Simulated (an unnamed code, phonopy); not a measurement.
# Grüneisen parameter of the highest zone-centre mode of CeO₂: a power law and a soft-mode law tested at a larger volume

The Raman line of cubic ceria is used to judge strain and lattice expansion in catalysts and electrolytes. Turning a line shift into a volume change requires the mode's Grüneisen parameter, and a law that says how far that one number may be carried. Here two laws are set up from five volumes and tested on a sixth, which neither has seen.

## Two laws for one frequency

The mode Grüneisen parameter is defined by

γ = −d ln ω / d ln V.

If γ is constant, integration gives the power law

ω = ω₀ (V/V₀)^(−γ).

With X = 100 ln(V/V₀) and Y = 100 ln(ω/ω₀), this is a straight line of slope −γ.

The rival law starts from ω² as a force constant over a mass. Suppose the force constant is a short-range term that falls linearly with volume, less a long-range term that hardly changes. Then

ω² = ω₀² [1 − 2γ₀(V/V₀ − 1)],

which is Cochran's form for a soft mode. It vanishes at V/V₀ = 1 + 1/(2γ₀).

To compare the two, put x = ln(V/V₀), so that V/V₀ − 1 ≈ x + x²/2. To second order the soft-mode law becomes

ln(ω/ω₀) = −γ₀x − ½γ₀(1 + 2γ₀)x².

Its Grüneisen parameter therefore rises with volume at the rate dγ/d ln V = γ₀(1 + 2γ₀), where the power law has zero. The curvature of the data shows where a real mode stands on this scale.

## The mode and the data

Fluorite has two optical frequencies at the zone centre when the macroscopic field is left out, as it is here: a polar transverse mode and, well above it, the Raman mode, in which the oxygen atoms move against each other and cerium rests. The highest mode is thus the Raman mode. Cochran's argument was made for polar modes, so for this one the soft-mode law is a trial form.

The frequencies are harmonic ones for the static lattice, from the unnamed code runs with the PBE functional, post-processed with phonopy. The starting structure was taken from the Crystallography Open Database. V₀ is the volume of zero static pressure at this level.

| quantity | symbol | value | unit | origin |
| --- | --- | --- | --- | --- |
| withheld volume over V₀ | v^* | 1.05 | – | setting of the series |
| frequency at V₀ | ω_0 | 417.69 | cm⁻¹ | computed [1] |
| frequency at 0.97 V₀ (first fitted row) | ω_a | 437.41 | cm⁻¹ | computed [1] |
| frequency at 1.03 V₀ (last fitted row) | ω_b | 398.92 | cm⁻¹ | computed [1] |

[1] Computed: unnamed-code runs, post-processed by phonopy 4.10.0, DFT PBE, scalar-relativistic, plane waves, PAW.

Fitted rows; u = X less its mean, w = Y less its mean; the sums of the last two columns are S_xx and S_xy (computed: unnamed-code runs, post-processed by phonopy 4.10.0, DFT PBE, scalar-relativistic, plane waves, PAW):

| V/V₀ | ω (cm⁻¹) | P (GPa) | X | Y | u | w | u² | u·w |
| --- | --- | --- | --- | --- | --- | --- | --- | --- |
| 0.97 | 437.41 | 5.67 | −3.046 | 4.613 | −3.0236 | 4.6078 | 9.142 | −13.932 |
| 0.985 | 427.44 | 2.72 | −1.511 | 2.307 | −1.4886 | 2.3018 | 2.216 | −3.426 |
| 1 | 417.69 | 0.00 | 0.000 | 0.000 | 0.0224 | −0.0052 | 0.001 | 0.000 |
| 1.015 | 408.21 | −2.50 | 1.489 | −2.296 | 1.5114 | −2.3012 | 2.284 | −3.478 |
| 1.03 | 398.92 | −4.81 | 2.956 | −4.598 | 2.9784 | −4.6032 | 8.871 | −13.710 |
| sum |  |  | −0.112 | 0.026 |  |  | 22.514 | −34.546 |
| mean |  |  | −0.0224 | 0.0052 |  |  |  |  |

## The power law

The least-squares slope is

−γ = S_xy/S_xx = (−34.546)/22.514 = −1.534,

so γ = 1.53. An expansion of one per cent in volume lowers the frequency by about 1.5 per cent, or some 6 cm⁻¹. The intercept is

a = 0.0052 − (−1.534) × (−0.0224) = −0.0292.

Residuals of the line, Y less (intercept + slope × X) (arithmetic):

| X | Y | line | residual |
| --- | --- | --- | --- |
| −3.046 | 4.613 | 4.6434 | −0.0304 |
| −1.511 | 2.307 | 2.2887 | 0.0183 |
| 0.000 | 0.000 | −0.0292 | 0.0292 |
| 1.489 | −2.296 | −2.3133 | 0.0173 |
| 2.956 | −4.598 | −4.5637 | −0.0343 |

The scatter s is the root of the sum of squared residuals divided by 5 − 2 = 3, which gives s = 0.035. The residuals are small but ordered: both ends lie below the line and the three middle rows above it. The curve bends downwards, so γ grows with volume.

The size of the growth follows from the table. The slope between the first row and V₀ gives γ = 4.613/3.046 = 1.51, and that between V₀ and the last row, 4.598/2.956, is larger by about 0.04. The midpoints of the two intervals are about 0.03 apart in ln V, so dγ/d ln V lies roughly between 1 and 2. The soft-mode law would require about 6.

At the withheld volume,

X∗ = 100 × ln(1.05) = 4.879,

ω∗(power) = 417.69 × exp{[−0.0292 + (−1.534) × 4.879]/100} = 387.46 cm⁻¹.

The standard error of this prediction, in per cent of ω, is

σ = s √[1 + 1/n + (X∗ − X̄)²/S_xx] = 0.035 × √[1 + 1/5 + (4.879 + 0.0224)²/22.514] = 0.053.

The last term under the root is the price of extrapolation: the error of the slope is multiplied by the distance from the centre of the data.

## The soft-mode law

The line of ω² against V/V₀ is drawn through the first and last fitted rows:

c = (398.92² − 437.41²)/(1.03 − 0.97) = −5.365×10⁵ cm⁻².

Extended to the withheld volume, it gives

ω∗(soft) = √[398.92² − 5.365×10⁵ × (1.05 − 1.03)] = 385.24 cm⁻¹.

The same line reaches zero at

V/V₀ = 1.03 + 398.92²/(5.365×10⁵) = 1.33.

Setting this equal to 1 + 1/(2γ₀) gives γ₀ ≈ 1.5, so the two laws agree on the Grüneisen parameter at V₀ and differ in its change. The zero itself is a far extrapolation. It measures how fast the force constant falls and does not predict an instability.

## The shift under pressure

The pressures on either side of V₀ give the bulk modulus:

B₀ = −(−2.50 − 2.72)/ln(1.015/0.985) = 174 GPa.

Since d ln V/dP = −1/B₀,

dω/dP = γω₀/B₀ = 1.53 × 417.69/174 = 3.67 cm⁻¹/GPa.

## Which law predicts better

| quantity | this estimate | held against | unit | estimate less reference |
| --- | --- | --- | --- | --- |
| frequency at 1.05 V₀, power law | 387.46 | 386.92 (a) | cm⁻¹ | +0.54 (+0.1 %) |
| the same, soft-mode law | 385.24 | 386.92 (a) | cm⁻¹ | −1.7 (−0.4 %) |

(a) Full calculation of the withheld volume, by unnamed-code runs, post-processed by phonopy 4.10.0, DFT PBE, scalar-relativistic, plane waves, PAW.

The power law does. Its miss is about a third of the soft-mode law's, and the computed frequency lies between the two predictions, as the curvature of the fitted rows had indicated. The way the soft-mode line was drawn doesn't decide the ranking. The computed ω² curve is convex, so a least-squares line would pass below the end rows and predict a still lower frequency.

The power law's miss is more than twice its standard error. With only three degrees of freedom that would be weak evidence if the residuals were random, but they are ordered, and their curvature has the sign of the miss. A γ larger by about 0.03 over the whole extrapolation would remove it, which is the size of change the rising slope leads one to expect.

One source of the rise can be estimated. If the force constant decays exponentially with bond length, γ is proportional to V^(1/3), and dγ/d ln V = γ/3, or about 0.5. This has the right sign but is too small. A slowly varying negative term in the force constant would add to the rise, since it weighs more as the repulsion fades; that this is what happens in ceria is a conjecture.

The reference is a calculation at the same level, so the test concerns the laws and not the functional. PBE tends to give cells that are too large and frequencies that are too low. With dγ/d ln V of 1 to 2, a volume too large by a few per cent raises γ by only a few hundredths, though other errors of the functional may add to this. For a sample that is heated rather than strained, γ alone does not suffice, because the line also shifts with temperature at fixed volume, an anharmonic effect outside these harmonic frequencies.

Wall times in the study that this comes from, which may hold more runs than are used here (unnamed code, PBE, CeO2, 3 atoms, cutoff 420 eV), all on 4 threads of Arm Neoverse V2, shared host:

| run | k-mesh | q-mesh | runs | wall time |
| --- | --- | --- | --- | --- |
| cell relaxation | 10×10×10 | – | 1 | 4.5 s |
| cell relaxation | 12×12×12 | – | 1 | 3.1 s |
| DFPT phonons | 12×12×12 | 4×4×4 | 6 | 5.5 to 6.6 min each |
| SCF | 12×12×12 | – | 5 | 0.76 to 1.1 s each |
